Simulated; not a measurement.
## AlP (F-43m): refractive index against wavelength

The refractive index of AlP (F-43m) below the direct gap (3.35 eV on the mesh) is read from one computed spectrum, n = √(Re ε).

It takes space group F-43m (No. 216, cubic). The conventional cell has a = 5.451 Å, b = 5.451 Å, c = 5.451 Å, α = 90.00°, β = 90.00°, γ = 90.00°. Around P on site c lie 4 Al at 2.36 Å. Around Al on site a lie 4 P at 2.36 Å.

Method: PBE, independent particles, k-mesh 10×10×10 with interpolation inside its cells, Gaussian parameter 0.15 eV.

Launch of the response step: `dft run input.yaml --threads 4 --pin off --max-ram 8192MiB --backend cpu --events-out ev --progress --plain --runs-dir out`. The run took 4 s, on 4 threads of Arm Neoverse V1, with other jobs on the host.

```tsv
wavelength (nm)	photon energy E (eV)	n
1550	0.800	2.9867
1310	0.946	3.0017
1064	1.165	3.0296
850	1.459	3.0785
700	1.771	3.1481
633	1.959	3.2003
532	2.331	?
```

In the single-oscillator model n² − 1 = E₀E_d/(E₀² − E²), so 1/(n² − 1) = E₀/E_d − E²/(E₀E_d) is linear in E².

Working, on the rows shown:

| x = E² (eV²) | y = 1/(n² − 1) |
| --- | --- |
| 0.639837 | 0.126257 |
| 0.895757 | 0.124841 |
| 1.35784 | 0.122272 |
| 2.12762 | 0.117964 |
| 3.13716 | 0.112227 |
| 3.83641 | 0.108203 |

Means: x̄ = 1.9991, ȳ = 0.11863. Σ(x − x̄)(y − ȳ) = -0.04609, Σ(x − x̄)² = 8.164. Slope = -0.04609 / 8.164 = -0.005645; intercept = ȳ − slope · x̄ = 0.12991. Turned back into n, the line misses the rows shown by at most 0.00073.

Q: What does the fit predict for the withheld row, and how well does it do?

A: At x = 5.4314 the line gives y = 0.099251, that is 3.3280. The run gave 3.3350, so the extrapolation is off by 0.007, 2 % of the range in the table.

Refitted with all rows, the slope is -0.005719 and the intercept 0.13003. These give E₀ = √(intercept/−slope) = 4.77 eV and E_d = E₀/intercept = 36.7 eV; E₀ is 1.4 times the direct gap. The electronic limit at long wavelengths, without lattice vibrations, is n = √(1 + 1/intercept) = 2.948. The cell comes from an older database entry, whose edges can be off by a per cent or so. Excitons are left out and so are local fields; PBE gaps are as a rule too small.

[Logs are printed without paths, hosts, clocks, repeated set-up lines and the standing remarks that a program may print on its own settings, such as how far it seeks lower states.]
